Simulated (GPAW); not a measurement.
# Monolayer T-HfS2, strain -4 %: surface electronic structure

Aim: the bands that angle-resolved photoemission would see on monolayer T-HfS2, strain -4 %, and the vacuum level. Spin–orbit coupling is left out of the bands unless a step names it.

Program: GPAW 26.7.0. Level of theory: DFT, PBEsol, PAW datasets of GPAW, plane waves, scalar-relativistic. Results are calculated unless marked as measured.

## 1. The starting structure

The cell holds 3 atoms: 2 S and 1 Hf. Its edges and angles: a = 3.494 Å, b = 3.494 Å, c = 17.859 Å, α = 90.0°, β = 90.0°, γ = 120.0°. It derives from HfS2. How the cell was made: sheets cut from a layered crystal; 1 sheet; biaxial strain (%): -4. Regions: L1, 1 atom (1 S); L2, 1 atom (1 Hf); L3, 1 atom (1 S). Vacuum lies along c.

Coordinates:

```xyz
3
Lattice="3.4941 0.0000 0.0000 -1.7470 3.0260 0.0000 0.0000 0.0000 17.8588" Properties=species:S:1:pos:R:3
S     0.0000    2.0173   10.3588
Hf    0.0000    0.0000    8.9294
S     1.7470    1.0087    7.5000
```

## 2. Relaxing the atoms

Levels and vacuum steps follow bond lengths, so the atoms are relaxed first.

run.py reads:

```python
import json
import numpy as np
from ase import Atoms
from ase.parallel import paropen
from gpaw import GPAW, PW, FermiDirac, Mixer, MixerDif, setup_paths
from ase.constraints import FixAtoms
from ase.optimize import BFGS

setup_paths.insert(0, '.')
atoms = Atoms(['S', 'Hf', 'S'],
              cell=[[3.494078, 0.0, 0.0], [-1.747039, 3.02596, 0.0], [0.0, 0.0, 17.858806]],
              scaled_positions=[[0.333333, 0.666667, 0.580039], [0.0, 0.0, 0.5], [0.666667, 0.333333, 0.419961]],
              pbc=(True, True, True))
params = dict(mode=PW(420),
              xc='PBEsol',
              kpts={'size': (6, 6, 1), 'gamma': True},
              occupations=FermiDirac(0.02),
              nbands=-8,
              maxiter=200,
              txt='gs.txt',
              mixer=Mixer(0.05, 8, 80))
atoms.calc = calc = GPAW(**params)
opt = BFGS(atoms, trajectory='relax.traj', logfile='relax.log')
done = opt.run(fmax=0.03, steps=45)
atoms.get_potential_energy()
ef = calc.get_fermi_level()
nk, ns = len(calc.get_ibz_k_points()), calc.get_number_of_spins()
out = dict(free=atoms.get_potential_energy(force_consistent=True), ef=ef, nel=calc.get_number_of_electrons(), cell=atoms.cell[:], frac=atoms.get_scaled_positions(wrap=False),
           eig=[[calc.get_eigenvalues(k, s) for k in range(nk)] for s in range(ns)], forces=atoms.get_forces(apply_constraint=False), done=bool(done))
out['v'] = calc.get_electrostatic_potential().mean(axis=(0, 1))
with paropen('out.json', 'w') as f:
    json.dump(out, f, default=lambda a: a.tolist())
```

Started as:

```console
$ gpaw-setup -f PBEsol S > setup.log
$ gpaw-setup -f PBEsol Hf > setup.log
$ OMP_NUM_THREADS=1 mpirun -n 2 gpaw python run.py > run.log
```

Numbers of over 12 decimals in the logs are rounded to 6 here.

What it wrote:

```text
__  _  _
 | _ |_)|_||  |
 |__||  | ||/\| - 26.7.0

units:  Angstrom and eV
cores:  2
OpenMP: True

Versions:

Paths:
        _gpaw.cpython-312-x86_64-linux-gnu.so

Git-hashes:

OMP_NUM_THREADS: 1

Environment variables:
  GPAW_CPUPY:          False
  GPAW_DEBUG:          False
  GPAW_MPI_BACKEND:    cgpaw
  GPAW_MPI_OPTIONS:    None
  GPAW_NO_C_EXTENSION: False
  GPAW_NO_GPU_MPI:     False
  GPAW_TRACE:          False
  GPAW_USE_GPUS:       False

Input parameters:
  mode=PW(ecut=420.0),
  kpts=MonkhorstPack(size=(6, 6, 1), gamma=True),
  maxiter=200,
  mixer=Pulay(name='pulay', nmaxold=8, beta=0.05, weight=80, sigma=0.015, g_ss=None),
  nbands=-8,
  occupations=Occupations(name='fermi-dirac', width=0.02, fixmagmom=False),
  xc=XC(name='PBEsol')

Diagonalizing LCAO Hamiltonian
Converting LCAO to pw mode

         S

       Hf
            S

Atoms  # Å, Bohr magnetons
|   | symbol |         x |        y |         z |    initial magnetic moments |
|---|--------|-----------|----------|-----------|-----------------------------|
| 0 |      S | -0.000002 | 2.017308 | 10.358804 | ( 0.0000,  0.0000,  0.0000) |
| 1 |     Hf |  0.000000 | 0.000000 |  8.929403 | ( 0.0000,  0.0000,  0.0000) |
| 2 |      S |  1.747041 | 1.008652 |  7.500002 | ( 0.0000,  0.0000,  0.0000) |

Unit cell  # Å
| periodic |         x |        y |         z |   lengths |     angles |
|----------|-----------|----------|-----------|-----------|------------|
|      yes |  3.494078 | 0.000000 |  0.000000 |  3.494078 |  90.000000 |
|      yes | -1.747039 | 3.025960 |  0.000000 |  3.494078 |  90.000000 |
|      yes |  0.000000 | 0.000000 | 17.858806 | 17.858806 | 120.000003 |

Number of symmetries: 2
Symmetry operations  # r_c * U_cc + t_c -> r_c
|   | kind |            matrix            |
|---|------|------------------------------|
| 0 |  E   |  1, 0, 0,  0, 1, 0,  0, 0, 1 |
| 1 |  i   | -1, 0, 0,  0,-1, 0,  0, 0,-1 |

BZ-sampling:
  Number of BZ points: 36
  Number of IBZ points: 20

  Monkhorst-Pack size: [6, 6, 1]
  Monkhorst-Pack shift: [0.083333, 0.083333, 0.0]

K-points  # in reciprocal-cell coordinates
|     |                                coordinates |     weight |
|-----|--------------------------------------------|------------|
|   0 | (  0.00000000,   0.00000000,   0.00000000) | 0.02777778 |
|   1 | (  0.00000000,   0.16666667,   0.00000000) | 0.05555556 |
|   2 | (  0.00000000,   0.33333333,   0.00000000) | 0.05555556 |
|   3 | (  0.00000000,   0.50000000,   0.00000000) | 0.02777778 |
|   4 | (  0.16666667,  -0.33333333,   0.00000000) | 0.05555556 |
|   5 | (  0.16666667,  -0.16666667,   0.00000000) | 0.05555556 |
|   6 | (  0.16666667,   0.00000000,   0.00000000) | 0.05555556 |
|   7 | (  0.16666667,   0.16666667,   0.00000000) | 0.05555556 |
|   8 | (  0.16666667,   0.33333333,   0.00000000) | 0.05555556 |
|   9 | (  0.16666667,   0.50000000,   0.00000000) | 0.05555556 |
| ... |                                            |            |
|  19 | (  0.50000000,   0.50000000,   0.00000000) | 0.02777778 |

Plane wave coefficients: 3701
Cutoff: 420.0 eV

Spin-components: 1 (collinear spins)
Bands:           20
Projectors:      16
Spin-degeneracy: 2
Datatype:        complex128

  Storage: CPU
  Wave functions: 23_609_600 bytes (11_804_800 per core)
  Projectors: 27_151_040 bytes (13_575_520 per core)

Parallelization:
  kpt:    2
  domain: 1
  band:   1

Density:
  Valence electrons: 24.0
  Components: 1
  Grid points: [18 18 90]
  Charge: 0.0  # |e|

Potential:
  Grid points: [18 18 90]

species:
  S:
    name:    Sulfur
    Z:       16.0
    valence: 6
    core:    10
    charge:  0.0  # [|e|]
    compensation charges:
      type: gauss
      rc: 0.24  # [Å]
      lmax: 2
    cutoffs:
      filter: 1.77  # [Å]
      core: 1.66  # [Å]
    projectors
    | kind |    occ | energy [eV] | rcut [Å] |
    |------|--------|-------------|----------|
    |   3s |  2.000 |     -17.192 |    0.974 |
    |   3p |  4.000 |      -6.978 |    0.979 |
    |    s |        |      10.020 |    0.974 |
    |    p |        |      20.234 |    0.979 |
    |    d |        |       0.000 |    0.900 |

    Using partial waves for S as LCAO basis

  Hf:
    name:    Hafnium
    Z:       72.0
    valence: 12
    core:    60
    charge:  0.0  # [|e|]
    compensation charges:
      type: gauss
      rc: 0.41  # [Å]
      lmax: 2
    cutoffs:
      filter: 2.36  # [Å]
      core: 4.02  # [Å]
    projectors
    | kind |    occ | energy [eV] | rcut [Å] |
    |------|--------|-------------|----------|
    |   5s |  2.000 |     -66.855 |    1.397 |
    |   6s |  2.000 |      -5.120 |    1.397 |
    |   5p |  6.000 |     -35.615 |    1.307 |
    |   6p |  0.000 |      -1.375 |    1.307 |
    |   5d |  2.000 |      -2.724 |    1.334 |
    |    d |        |      24.487 |    1.334 |

    Using partial waves for Hf as LCAO basis

Reference energy: -431442.773977  # eV

eigensolver:
  PPCG
  Converge bands: occupied
  niter=2

density mixing:
  Pulay-Mixer
  Linear mixing parameters: 0.05
  Old densities: 8
  Fourier metric: weight=80, sigma=0.015

occupation numbers:
  Fermi-Dirac:
    width: 0.0200  # eV

poisson solver:
  ecut: 3360.0  # eV

xc functional:
  name: PBEsol with 2 nearest neighbor stencil

Initialization done in: 2.619 s

convergence criteria:
- Maximum [total energy] change in last 3 cyles: 0.0005 eV / valence electron
- Maximum integral of absolute [dens]ity change: 0.0001 electrons / valence electron
- Maximum integral of absolute [eigenst]ate change: 4e-08 eV^2 / valence electron
maximum number of iterations: 200

SCF iterations
|iter     |     time |      energy | eigst |  dens |
|---------|----------|-------------|-------|-------|
|iter:   1|          |  -22.042577 | +0.06 |       |
|iter:   2|          |  -21.924013 | -1.49 | -1.05 |
|iter:   3|          |  -21.390214 | -1.29 | -1.10 |
|iter:   4|          |  -21.367081 | -2.21 | -1.45 |
|iter:   5|          |  -21.364015 | -2.29 | -1.55 |
|iter:   6|          |  -21.380218 | -2.56 | -1.77 |
|iter:   7|          |  -21.366449 | -2.77 | -1.92 |
|iter:   8|          |  -21.366490 | -4.17 | -2.80 |
|iter:   9|          |  -21.366333c| -4.20 | -2.86 |
|iter:  10|          |  -21.366327c| -5.14 | -3.35 |
|iter:  11|          |  -21.366328c| -5.79 | -3.70 |
|iter:  12|          |  -21.366327c| -6.08 | -3.91 |
|iter:  13|          |  -21.366327c| -6.78 | -4.54c|
|iter:  14|          |  -21.366327c| -7.19 | -4.62c|
|iter:  15|          |  -21.366327c| -7.55c| -4.98c|

Converged in 15 steps
SCF loop duration: 17.088 s (1.139 s/step)
[...]
|iter:  10|          |  -21.388137c| -8.03c| -4.25c|

Converged in 10 steps
SCF loop duration: 11.414 s (1.141 s/step)
Energy contributions relative to reference atoms: (reference = -431442.773977)

Energy contributions:
  Kinetic:          34.084507
  Coulomb:         -34.193011
  Zero:             -0.350062
  External:          0.000000
  Xc:              -20.929571
  Entropy:          -0.000000
  Spinorbit:         0.000000
  ----------------------------
  Free energy:     -21.388137
  Extrapolated:    -21.388137

dipole moment: (-6.345031, -10.989916, 0.000100)  # |e|*Ang

Fermi level: -1.661
Eigenvalues  # (at kpt = [0.000, 0.000, 0.000])
| band index |      eig [eV] | occ [0-2] |
|------------|---------------|-----------|
[...]
|        ... |               |           |
[...]
Gap: 0.852 eV
Transition (v -> c):
  (s=0, k=0, n=11, [0.00, 0.00, 0.00]) -> (s=0, k=19, n=12, [0.50, 0.50, 0.00])
Direct/indirect transitions are different
Direct gap: 1.895 eV
Transition at: (s=0, k=0, n=11, [0.00, 0.00, 0.00])

Forces  # eV/Ang
|        x |        y |        z |
|----------|----------|----------|
|  0.00001 |  0.00002 |  0.71208 |  # S    0
|  0.00000 |  0.00000 |  0.00000 |  # Hf   1
| -0.00001 | -0.00002 | -0.71208 |  # S    2

Force computation time: 0.109  # s

         S

       Hf
            S

Atoms  # Å, Bohr magnetons
|   | symbol |         x |         y |         z |    initial magnetic moments |
|---|--------|-----------|-----------|-----------|-----------------------------|
| 0 |      S | -0.000001 |  2.017309 | 10.416505 | ( 0.0000,  0.0000,  0.0000) |
| 1 |     Hf | -0.000000 | -0.000000 |  8.929403 | ( 0.0000,  0.0000,  0.0000) |
| 2 |      S |  1.747040 |  1.008651 |  7.442301 | ( 0.0000,  0.0000,  0.0000) |

Unit cell  # Å
| periodic |         x |        y |         z |   lengths |     angles |
|----------|-----------|----------|-----------|-----------|------------|
|      yes |  3.494078 | 0.000000 |  0.000000 |  3.494078 |  90.000000 |
|      yes | -1.747039 | 3.025960 |  0.000000 |  3.494078 |  90.000000 |
|      yes |  0.000000 | 0.000000 | 17.858806 | 17.858806 | 120.000003 |

Initialization done in: 0.274 s

convergence criteria:
- Maximum [total energy] change in last 3 cyles: 0.0005 eV / valence electron
- Maximum integral of absolute [dens]ity change: 0.0001 electrons / valence electron
- Maximum integral of absolute [eigenst]ate change: 4e-08 eV^2 / valence electron
maximum number of iterations: 200

SCF iterations
|iter     |     time |      energy | eigst |  dens |
|---------|----------|-------------|-------|-------|
|iter:   1|          |  -21.578006 | -1.59 |       |
|iter:   2|          |  -21.540884 | -3.47 | -1.72 |
|iter:   3|          |  -21.457109 | -2.24 | -1.81 |
|iter:   4|          |  -21.444242 | -3.37 | -2.17 |
|iter:   5|          |  -21.428290 | -2.84 | -2.42 |
|iter:   6|          |  -21.428415 | -2.89 | -2.38 |
|iter:   7|          |  -21.425143c| -3.53 | -2.41 |
|iter:   8|          |  -21.425065c| -4.47 | -2.96 |
|iter:   9|          |  -21.425071c| -5.37 | -3.45 |
|iter:  10|          |  -21.425064c| -6.34 | -3.61 |
|iter:  11|          |  -21.425061c| -6.32 | -3.82 |
|iter:  12|          |  -21.425061c| -7.11 | -4.45c|
|iter:  13|          |  -21.425061c| -7.62c| -4.43c|

Converged in 13 steps
SCF loop duration: 14.836 s (1.141 s/step)
Energy contributions relative to reference atoms: (reference = -431442.773977)

Energy contributions:
  Kinetic:          28.449012
  Coulomb:         -29.529115
  Zero:             -0.347084
  External:          0.000000
  Xc:              -19.997875
  Entropy:          -0.000000
  Spinorbit:         0.000000
  ----------------------------
  Free energy:     -21.425061
  Extrapolated:    -21.425061

dipole moment: (-6.347620, -10.994399, -0.000062)  # |e|*Ang

Fermi level: -1.677
Eigenvalues  # (at kpt = [0.000, 0.000, 0.000])
| band index |      eig [eV] | occ [0-2] |
|------------|---------------|-----------|
[...]
|        ... |               |           |
[...]
Gap: 0.712 eV
Transition (v -> c):
  (s=0, k=0, n=11, [0.00, 0.00, 0.00]) -> (s=0, k=19, n=12, [0.50, 0.50, 0.00])
Direct/indirect transitions are different
Direct gap: 1.805 eV
Transition at: (s=0, k=19, n=11, [0.50, 0.50, 0.00])

Forces  # eV/Ang
|        x |        y |        z |
|----------|----------|----------|
|  0.00000 |  0.00001 |  0.10303 |  # S    0
|  0.00000 |  0.00000 |  0.00000 |  # Hf   1
| -0.00000 | -0.00001 | -0.10303 |  # S    2

Force computation time: 0.088  # s

         S

       Hf
            S

Atoms  # Å, Bohr magnetons
|   | symbol |         x |         y |         z |    initial magnetic moments |
|---|--------|-----------|-----------|-----------|-----------------------------|
| 0 |      S | -0.000001 |  2.017310 | 10.424035 | ( 0.0000,  0.0000,  0.0000) |
| 1 |     Hf | -0.000000 | -0.000000 |  8.929403 | ( 0.0000,  0.0000,  0.0000) |
| 2 |      S |  1.747040 |  1.008650 |  7.434771 | ( 0.0000,  0.0000,  0.0000) |

Unit cell  # Å
| periodic |         x |        y |         z |   lengths |     angles |
|----------|-----------|----------|-----------|-----------|------------|
|      yes |  3.494078 | 0.000000 |  0.000000 |  3.494078 |  90.000000 |
|      yes | -1.747039 | 3.025960 |  0.000000 |  3.494078 |  90.000000 |
|      yes |  0.000000 | 0.000000 | 17.858806 | 17.858806 | 120.000003 |

Initialization done in: 0.282 s

convergence criteria:
- Maximum [total energy] change in last 3 cyles: 0.0005 eV / valence electron
- Maximum integral of absolute [dens]ity change: 0.0001 electrons / valence electron
- Maximum integral of absolute [eigenst]ate change: 4e-08 eV^2 / valence electron
maximum number of iterations: 200

SCF iterations
|iter     |     time |      energy | eigst |  dens |
|---------|----------|-------------|-------|-------|
|iter:   1|          |  -21.430433c| -3.12 |       |
|iter:   2|          |  -21.429308c| -5.02 | -2.48 |
|iter:   3|          |  -21.426800c| -3.75 | -2.58 |
|iter:   4|          |  -21.426424c| -4.86 | -2.93 |
|iter:   5|          |  -21.425935c| -4.38 | -3.19 |
|iter:   6|          |  -21.425862c| -4.70 | -3.17 |
|iter:   7|          |  -21.425841c| -5.96 | -3.40 |
|iter:   8|          |  -21.425835c| -6.13 | -3.64 |
|iter:   9|          |  -21.425835c| -6.78 | -4.21c|
|iter:  10|          |  -21.425835c| -8.15c| -4.48c|

Converged in 10 steps
SCF loop duration: 11.850 s (1.185 s/step)
Energy contributions relative to reference atoms: (reference = -431442.773977)

Energy contributions:
  Kinetic:          27.507864
  Coulomb:         -28.745176
  Zero:             -0.346634
  External:          0.000000
  Xc:              -19.841889
  Entropy:          -0.000000
  Spinorbit:         0.000000
  ----------------------------
  Free energy:     -21.425835
  Extrapolated:    -21.425835

dipole moment: (-6.348059, -10.995159, -0.000014)  # |e|*Ang

Fermi level: -1.679
Eigenvalues  # (at kpt = [0.000, 0.000, 0.000])
| band index |      eig [eV] | occ [0-2] |
|------------|---------------|-----------|
[...]
|        ... |               |           |
[...]
|         12 |        -0.130 |     0.000 |
|         13 |        -0.130 |     0.000 |
|         14 |         0.308 |     0.000 |
|         15 |         3.238 |     0.000 |
|         16 |         3.526 |     0.000 |
|         17 |         3.526 |     0.000 |
|         18 |         3.744 |     0.000 |
|         19 |         4.133 |     0.000 |

Gap: 0.688 eV
Transition (v -> c):
  (s=0, k=0, n=11, [0.00, 0.00, 0.00]) -> (s=0, k=19, n=12, [0.50, 0.50, 0.00])
Direct/indirect transitions are different
Direct gap: 1.777 eV
Transition at: (s=0, k=19, n=11, [0.50, 0.50, 0.00])

Forces  # eV/Ang
|        x |        y |        z |
|----------|----------|----------|
|  0.00000 |  0.00001 | -0.00874 |  # S    0
|  0.00000 |  0.00000 |  0.00000 |  # Hf   1
| -0.00000 | -0.00001 |  0.00874 |  # S    2

Force computation time: 0.081  # s
```

Wall time 61 s (2 MPI ranks of Intel Xeon at 2.80GHz (Skylake/Cascade Lake), shared host).

Step by step:

| step | energy less that of the first step (eV) | largest force (eV/Å) |
| --- | --- | --- |
| 1 | 0.0000 | 0.9230 |
| 2 | -0.0218 | 0.7121 |
| 3 | -0.0587 | 0.1030 |
| 4 | -0.0595 | 0.0087 |

The atoms that moved most (Å):

| atom | dx | dy | dz | length |
| --- | --- | --- | --- | --- |
| S3 | 0.000 | 0.000 | -0.065 | 0.065 |
| S1 | 0.000 | 0.000 | 0.065 | 0.065 |

The relaxed structure:

```xyz
3
Lattice="3.4941 0.0000 0.0000 -1.7470 3.0260 0.0000 0.0000 0.0000 17.8588" Properties=species:S:1:pos:R:3
S     0.0000    2.0173   10.4240
Hf    0.0000    0.0000    8.9294
S     1.7470    1.0087    7.4348
```

A gap read on the k-mesh alone can miss the band edges.

Numbers from this step:

* free energy: -21.43 eV
* Fermi energy: -1.679 eV
* gap on the k-mesh: 0.6884 eV
* ionisation potential, upper face: 6.037 eV
* upper vacuum level less the lowest empty level (Kohn–Sham affinity): 5.349 eV
* ionisation potential, lower face: 6.037 eV

The relaxation ends 20 meV an atom lower, with a reported largest force of 0.0087 eV/Å.

(Continued in part 2 of 2.)

[Logs are printed without paths, hosts, clocks, repeated set-up lines and the standing remarks that a program may print on its own settings, such as how far it seeks lower states.]

[Hosts, paths, dates, database ids (printed as entryN), source tags and the programs' standing remarks are cut or masked in the printed files.]

[Maps of the electrostatic potential energy from the unnamed code leave out the sawtooth potential of an applied field or a dipole correction, so their vacuum need not be flat; work functions include it.]
